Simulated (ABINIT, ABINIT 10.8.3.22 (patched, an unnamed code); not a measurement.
**A GW run on RbCaH3 (Pm-3m) in ABINIT, with inputs changed**

A base run on RbCaH3 (Pm-3m), then changed inputs.

Method: LDA and many-body steps on it, plane waves, in ABINIT 10.8.3.22 (patched build).

### Step 1. Starting point

Symmetry: Pm-3m, No. 221, cubic system. Conventional cell: a = 4.547 Å, b = 4.547 Å, c = 4.547 Å, α = 90.00°, β = 90.00°, γ = 90.00°. Nearest to Rb lie 12 H at 3.22 Å. Ca has 6 H at 2.27 Å nearest. H has 2 Ca at 2.27 Å and 8 H at 3.22 Å and 4 Rb at 3.22 Å nearest. Farther neighbours are not listed.

The cell and positions come from the Crystallography Open Database and are kept as given unless a step says otherwise.

### Step 2. Screening, 2×2×2 mesh, 73 bands, screening to 114.3 eV

This step: ABINIT 10.8.3.22 (patched build); RPA screening on LDA, plane waves, norm-conserving pseudopotentials.

The RPA dielectric matrix is built and inverted for each q.

File run.abi:

```
acell 3*1.0 Angstrom
rprim 
  4.547000000000 0.000000000000 0.000000000000
  0.000000000000 4.547000000000 0.000000000000
  0.000000000000 0.000000000000 4.547000000000
ntypat 3
znucl 37 20 1
natom 5
typat 1 2 3 3 3
xred 
  0.000000000000 0.000000000000 0.000000000000
  0.500000000000 0.500000000000 0.500000000000
  0.000000000000 0.500000000000 0.500000000000
  0.500000000000 0.000000000000 0.500000000000
  0.500000000000 0.500000000000 0.000000000000
pp_dirpath "pseudos"
pseudos "Rb.upf, Ca.upf, H.upf"
ecut 31
ngkpt 2 2 2
nshiftk 1
shiftk 0 0 0
kptopt 1
chksymbreak 0
istwfk *1
occopt 1
irdwfk 1
optdriver 3
nband 73
ecuteps 4.2
inclvkb 2
awtr 1
symchi 1
indata_prefix "in"
outdata_prefix "out"
tmpdata_prefix "tmp"
```

Started as:

```console
abinit run.abi > log
```

The log of the run:

```text
.Version 10.8.3.22 of ABINIT. v10.8.2 released Aug 2026.

 Symmetries : space group Pm -3 m (#221); Bravais cP (primitive cubic)
[... echo of the input left out ...]
== DATASET  1 ==================================================================
-   mpi_nproc: 1, omp_nthreads: -1 (-1 if OMP is not activated)

--- !DatasetInfo
iteration_state: {dtset: 1, }
dimensions: {natom: 5, nkpt: 4, mband: 73, nsppol: 1, nspinor: 1, nspden: 1, mpw: 5248, }
cutoff_energies: {ecut:  31.0, pawecutdg:  -1.0, }
electrons: {nelect:   2.20000000E+01, charge:   0.00000000E+00, occopt:   1.00000000E+00, tsmear:   1.00000000E-02, }

 SCREENING: Calculation of the susceptibility and dielectric matrices

 Based on a program developped by R.W. Godby, V. Olevano, G. Onida, and L. Reining.
 Incorporated in ABINIT by V. Olevano, G.-M. Rignanese, and M. Torrent.
.Using double precision arithmetic ; gwpc =  8

[... cell and pseudopotentials left out ...]
--------------------------------------------------------------------------------

 ==== K-mesh for the wavefunctions ====
 Number of points in the irreducible wedge :     4
[... list of points left out ...]
 Together with 48 symmetry operations and time-reversal symmetry
 yields     8 points in the full Brillouin Zone.

 ==== Q-mesh for the screening function ====
 Number of points in the irreducible wedge :     4
[... list of points left out ...]
 Together with 48 symmetry operations and time-reversal symmetry
 yields     8 points in the full Brillouin Zone.

 setmesh: FFT mesh size selected  =    30x   30x   30
          total number of points  =        27000

 vcoul_init : cutoff-mode = AUXILIARY_FUNCTION
 q-points for optical limit:   1
     1)      0.000010    0.000020    0.000030

- screening: taking advantage of time-reversal symmetry
- Maximum band index for partially occupied states nbvw = 11
- Remaining bands to be divided among processors   nbcw = 62
- Number of bands treated by each node ~62

 Number of electrons calculated from density =   22.0000; Expected =   22.0000
 average of density, n =  0.034678
 r_s =    1.9023
 omega_plasma =   17.9631 [eV]

 calculating chi0 at frequencies [eV] :
  1    0.000000E+00    0.000000E+00
  2    0.000000E+00    1.796310E+01

--------------------------------------------------------------------------------
  q-point number  1        q = ( 0.000000, 0.000000, 0.000000) [r.l.u.]
--------------------------------------------------------------------------------
[... chi0 elements left out ...]
 For q-point:  0.000010 0.000020 0.000030
  dielectric constant =   3.8036
  dielectric constant without local fields =   4.2891

  Average fulfillment of the sum rule on Im[epsilon] for q-point    1 :     64.83  [%]
[... wings left out ...]
  q-point number  2        q = ( 0.500000, 0.000000, 0.000000) [r.l.u.]
--------------------------------------------------------------------------------
[... chi0 elements left out ...]
  Average fulfillment of the sum rule on Im[epsilon] for q-point    2 :     72.84  [%]

 [... 2 further q-points ...]
```

Run time: 11 s. Hardware: 1 MPI rank of Arm Neoverse V2, shared host; peak memory 0.24 GiB.

Numbers from this step:

```
ε∞ with local fields, on this mesh, along the program's q direction : 3.804
the same without local fields                                       : 4.289
plasma frequency                                                    : 17.96 eV
plane waves in the screening matrix                                 : 251
```

Local fields lower ε∞ by 11 %. On a Γ-centred mesh this coarse the value itself is usually too large, while a short band sum pulls it down.

### Step 3. Base

The self-energy is evaluated for the states that the input lists, and the levels follow from it, in one-shot runs by the linearised quasiparticle equation.

This step: G0W0 on LDA, plane waves, norm-conserving pseudopotentials.

run.abi, as its differences from that of step 2:

```diff
@@ -26,8 +26,17 @@
 irdwfk 1
-optdriver 3
+optdriver 4
 nband 73
+gwcalctyp 0
+ecutsigx 31
+symsigma 1
+nkptgw 2
+kptgw 
+  0.5000000000 0.5000000000 0.0000000000
+  0.0000000000 0.0000000000 0.0000000000
+bdgw 
+  10 14
+  10 14
 ecuteps 4.2
-inclvkb 2
-awtr 1
-symchi 1
+irdscr 1
+ppmodel 1
 indata_prefix "in"
```

Started as:

```console
abinit run.abi > log
```

The log of the run:

```text
.Version 10.8.3.22 of ABINIT. v10.8.2 released Aug 2026.

 Symmetries : space group Pm -3 m (#221); Bravais cP (primitive cubic)
[... echo of the input left out ...]
== DATASET  1 ==================================================================
-   mpi_nproc: 1, omp_nthreads: -1 (-1 if OMP is not activated)

--- !DatasetInfo
iteration_state: {dtset: 1, }
dimensions: {natom: 5, nkpt: 4, mband: 73, nsppol: 1, nspinor: 1, nspden: 1, mpw: 5248, }
cutoff_energies: {ecut:  31.0, pawecutdg:  -1.0, }
electrons: {nelect:   2.20000000E+01, charge:   0.00000000E+00, occopt:   1.00000000E+00, tsmear:   1.00000000E-02, }

 SIGMA: Calculation of the GW corrections

 Based on a program developped by R.W. Godby, V. Olevano, G. Onida, and L. Reining.
 Incorporated in ABINIT by V. Olevano, G.-M. Rignanese, and M. Torrent.
.Using double precision arithmetic ; gwpc =  8

[... cell and pseudopotentials left out ...]
--------------------------------------------------------------------------------

 ==== K-mesh for the wavefunctions ====
 Number of points in the irreducible wedge :     4
[... list of points left out ...]
 Together with 48 symmetry operations and time-reversal symmetry
 yields     8 points in the full Brillouin Zone.

 ==== Q-mesh for screening function ====
 Number of points in the irreducible wedge :     4
[... list of points left out ...]
 Together with 48 symmetry operations and time-reversal symmetry
 yields     8 points in the full Brillouin Zone.

 vcoul_init : cutoff-mode = AUXILIARY_FUNCTION
 q-points for optical limit:   1
     1)      0.000010    0.000020    0.000030
 setmesh: FFT mesh size selected  =    45x   45x   45
          total number of points  =        91125

 Number of electrons calculated from density =   22.0000; Expected =   22.0000
 average of density, n =  0.034678
 r_s =    1.9023
 omega_plasma =   17.9631 [eV]

 === KS Band Gaps ===
  >>>> For spin  1
   Minimum direct gap =   2.9320 [eV], located at k-point      :   0.5000  0.5000  0.0000
   Fundamental gap    =   2.9320 [eV], Top of valence bands at :   0.5000  0.5000  0.0000
                                       Bottom of conduction at :   0.5000  0.5000  0.0000
 SIGMA fundamental parameters:
 PLASMON POLE MODEL  1
 number of plane-waves for SigmaX                 5185
 number of plane-waves for SigmaC and W            251
 number of plane-waves for wavefunctions          5185
 number of bands                                    73
 number of independent spin polarizations            1
 number of spinorial components                      1
 number of k-points in IBZ                           4
 number of q-points in IBZ                           4
 number of symmetry operations                      48
 number of k-points in BZ                            8
 number of q-points in BZ                            8
 number of frequencies for dSigma/dE                 9
 frequency step for dSigma/dE [eV]                0.25
 number of omega for Sigma on real axis              0
 max omega for Sigma on real axis  [eV]           0.00
 zcut for avoiding poles [eV]                     0.10

 EPSILON^-1 parameters (SCR file):
 dimension of the eps^-1 matrix on file            251
 dimension of the eps^-1 matrix used               251
 number of plane-waves for wavefunctions          5185
 number of bands                                    73
 number of q-points in IBZ                           4
 number of frequencies                               2
 number of real frequencies                          1
 number of imag frequencies                          1

 matrix elements of self-energy operator (all in [eV])

 Perturbative Calculation

--- !SelfEnergy_ee
iteration_state: {dtset: 1, }
kpoint     : [   0.500,    0.500,    0.000, ]
spin       : 1
KS_gap     :    2.932
QP_gap     :    5.383
Delta_QP_KS:    2.451
data: !SigmaeeData |
     Band     E0 <VxcDFT>   SigX SigC(E0)      Z dSigC/dE  Sig(E)    E-E0       E
       10  -0.178 -10.559 -14.030   2.094   0.778  -0.285 -11.630  -1.071  -1.249
       11  -0.178 -10.559 -14.030   2.094   0.778  -0.285 -11.630  -1.071  -1.249
       12   2.754  -8.603  -3.729  -3.195   0.822  -0.217  -7.223   1.380   4.134
       13   4.654 -11.039  -4.859  -3.623   0.803  -0.246  -8.987   2.051   6.706
       14   4.654 -11.039  -4.859  -3.623   0.803  -0.246  -8.987   2.051   6.706

--- !SelfEnergy_ee
iteration_state: {dtset: 1, }
kpoint     : [   0.000,    0.000,    0.000, ]
spin       : 1
KS_gap     :    6.262
QP_gap     :    9.605
Delta_QP_KS:    3.343
data: !SigmaeeData |
     Band     E0 <VxcDFT>   SigX SigC(E0)      Z dSigC/dE  Sig(E)    E-E0       E
       10  -0.543 -10.628 -13.684   1.987   0.775  -0.290 -11.456  -0.829  -1.372
       11  -0.543 -10.628 -13.684   1.987   0.775  -0.290 -11.456  -0.829  -1.372
       12   5.719 -13.158  -5.920  -4.019   0.781  -0.280 -10.644   2.514   8.233
       13   5.719 -13.158  -5.920  -4.019   0.781  -0.280 -10.644   2.514   8.233
       14   5.719 -13.158  -5.920  -4.019   0.781  -0.280 -10.644   2.514   8.233

== END DATASET(S) ==============================================================
================================================================================

 -outvars: echo values of variables after computation  --------
           etotal      0.0000000000E+00
            nband          73
             nkpt           4
          spgroup         221
 [... the other variables as echoed above ...]

 Calculation completed.
```

It took 12 s on 1 MPI rank; peak memory 0.25 GiB.

Numbers from this step:

```
G0W0 gap on the points computed              : 5.383 eV
starting gap on the mesh                     : 2.932 eV
k of the valence top                         : 0.5, 0.5, 0
k of the conduction bottom                   : 0.5, 0.5, 0
Z at the valence top                         : 0.778
Z at the conduction bottom                   : 0.822
least direct G0W0 gap on the computed points : 5.383 eV
```

The gap on the mesh goes from 2.93 eV to 5.38 eV, a correction of +2.45 eV.

### Step 4. Scissors in G

run.abi, as its differences from that of step 3:

```diff
@@ -41,2 +41,3 @@
 ppmodel 1
+mbpt_sciss 0.5 eV
 indata_prefix "in"
```

Started as:

```console
abinit run.abi > log
```

The log of the run:

```text
.Version 10.8.3.22 of ABINIT. v10.8.2 released Aug 2026.

 Symmetries : space group Pm -3 m (#221); Bravais cP (primitive cubic)
[... echo of the input left out ...]
== DATASET  1 ==================================================================
-   mpi_nproc: 1, omp_nthreads: -1 (-1 if OMP is not activated)

--- !DatasetInfo
iteration_state: {dtset: 1, }
dimensions: {natom: 5, nkpt: 4, mband: 73, nsppol: 1, nspinor: 1, nspden: 1, mpw: 5248, }
cutoff_energies: {ecut:  31.0, pawecutdg:  -1.0, }
electrons: {nelect:   2.20000000E+01, charge:   0.00000000E+00, occopt:   1.00000000E+00, tsmear:   1.00000000E-02, }

 SIGMA: Calculation of the GW corrections

 Based on a program developped by R.W. Godby, V. Olevano, G. Onida, and L. Reining.
 Incorporated in ABINIT by V. Olevano, G.-M. Rignanese, and M. Torrent.
.Using double precision arithmetic ; gwpc =  8

[... cell and pseudopotentials left out ...]
--------------------------------------------------------------------------------

 ==== K-mesh for the wavefunctions ====
 Number of points in the irreducible wedge :     4
[... list of points left out ...]
 Together with 48 symmetry operations and time-reversal symmetry
 yields     8 points in the full Brillouin Zone.

 ==== Q-mesh for screening function ====
 Number of points in the irreducible wedge :     4
[... list of points left out ...]
 Together with 48 symmetry operations and time-reversal symmetry
 yields     8 points in the full Brillouin Zone.

 vcoul_init : cutoff-mode = AUXILIARY_FUNCTION
 q-points for optical limit:   1
     1)      0.000010    0.000020    0.000030
 setmesh: FFT mesh size selected  =    45x   45x   45
          total number of points  =        91125

 Number of electrons calculated from density =   22.0000; Expected =   22.0000
[...]
max omega for Sigma on real axis  [eV]           0.00
 zcut for avoiding poles [eV]                     0.10
 scissor energy [eV]                              0.50

 EPSILON^-1 parameters (SCR file):
 dimension of the eps^-1 matrix on file            251
 dimension of the eps^-1 matrix used               251
 number of plane-waves for wavefunctions          5185
 number of bands                                    73
 number of q-points in IBZ                           4
 number of frequencies                               2
 number of real frequencies                          1
 number of imag frequencies                          1

 matrix elements of self-energy operator (all in [eV])

 Perturbative Calculation

--- !SelfEnergy_ee
iteration_state: {dtset: 1, }
kpoint     : [   0.500,    0.500,    0.000, ]
spin       : 1
KS_gap     :    2.932
QP_gap     :    5.446
Delta_QP_KS:    2.514
data: !SigmaeeData |
     Band     E0 <VxcDFT>   SigX SigC(E0)      Z dSigC/dE  Sig(E)    E-E0       E
       10  -0.178 -10.559 -14.030   2.121   0.779  -0.283 -11.611  -1.052  -1.230
       11  -0.178 -10.559 -14.030   2.121   0.779  -0.283 -11.611  -1.052  -1.230
       12   2.754  -8.603  -3.729  -3.205   0.822  -0.216  -7.141   1.462   4.216
[...]
--- !SelfEnergy_ee
iteration_state: {dtset: 1, }
kpoint     : [   0.000,    0.000,    0.000, ]
spin       : 1
KS_gap     :    6.262
QP_gap     :    9.690
Delta_QP_KS:    3.429
data: !SigmaeeData |
     Band     E0 <VxcDFT>   SigX SigC(E0)      Z dSigC/dE  Sig(E)    E-E0       E
[...]
13   5.719 -13.158  -5.920  -4.024   0.781  -0.280 -10.538   2.620   8.339
       14   5.719 -13.158  -5.920  -4.024   0.781  -0.280 -10.538   2.620   8.339

== END DATASET(S) ==============================================================
================================================================================

 -outvars: echo values of variables after computation  --------
           etotal      0.0000000000E+00
            nband          73
             nkpt           4
          spgroup         221
 [... the other variables as echoed above ...]

 Calculation completed.
```

The job ended after 12 s (1 MPI rank; peak memory 0.25 GiB).

Numbers from this step:

```yaml
g0w0_gap_on_the_points_computed: 5.446 eV
starting_gap_on_the_mesh: 2.932 eV
k_of_the_valence_top: 0.5, 0.5, 0
k_of_the_conduction_bottom: 0.5, 0.5, 0
z_at_the_valence_top: 0.779
z_at_the_conduction_bottom: 0.822
least_direct_g0w0_gap_on_the_computed_points: 5.446 eV
```

[end of part 1 of 2]

[Paths, hosts, dates, memory and timing lines, banners, echoed tables and standing remarks are left out of the program output.]

[Logs are printed without paths, hosts, clocks, repeated set-up lines and the standing remarks that a program may print on its own settings, such as how far it seeks lower states.]

[Runs of the session that timed out or met a known fault of the program may be left out.]

[Hosts, paths, dates, database ids (printed as entryN), source tags and the programs' standing remarks are cut or masked in the printed files.]

[G0W0 gaps are taken among the corrected bands and points alone; a level outside them can change the order at an edge.]

[Where the unnamed code stands beside ABINIT at settings called matched, ABINIT's density can come from a denser mesh and the files from another edition; pairs whose starting gaps differed by over 0.03 eV were left out, so agreement reads better than it is.]
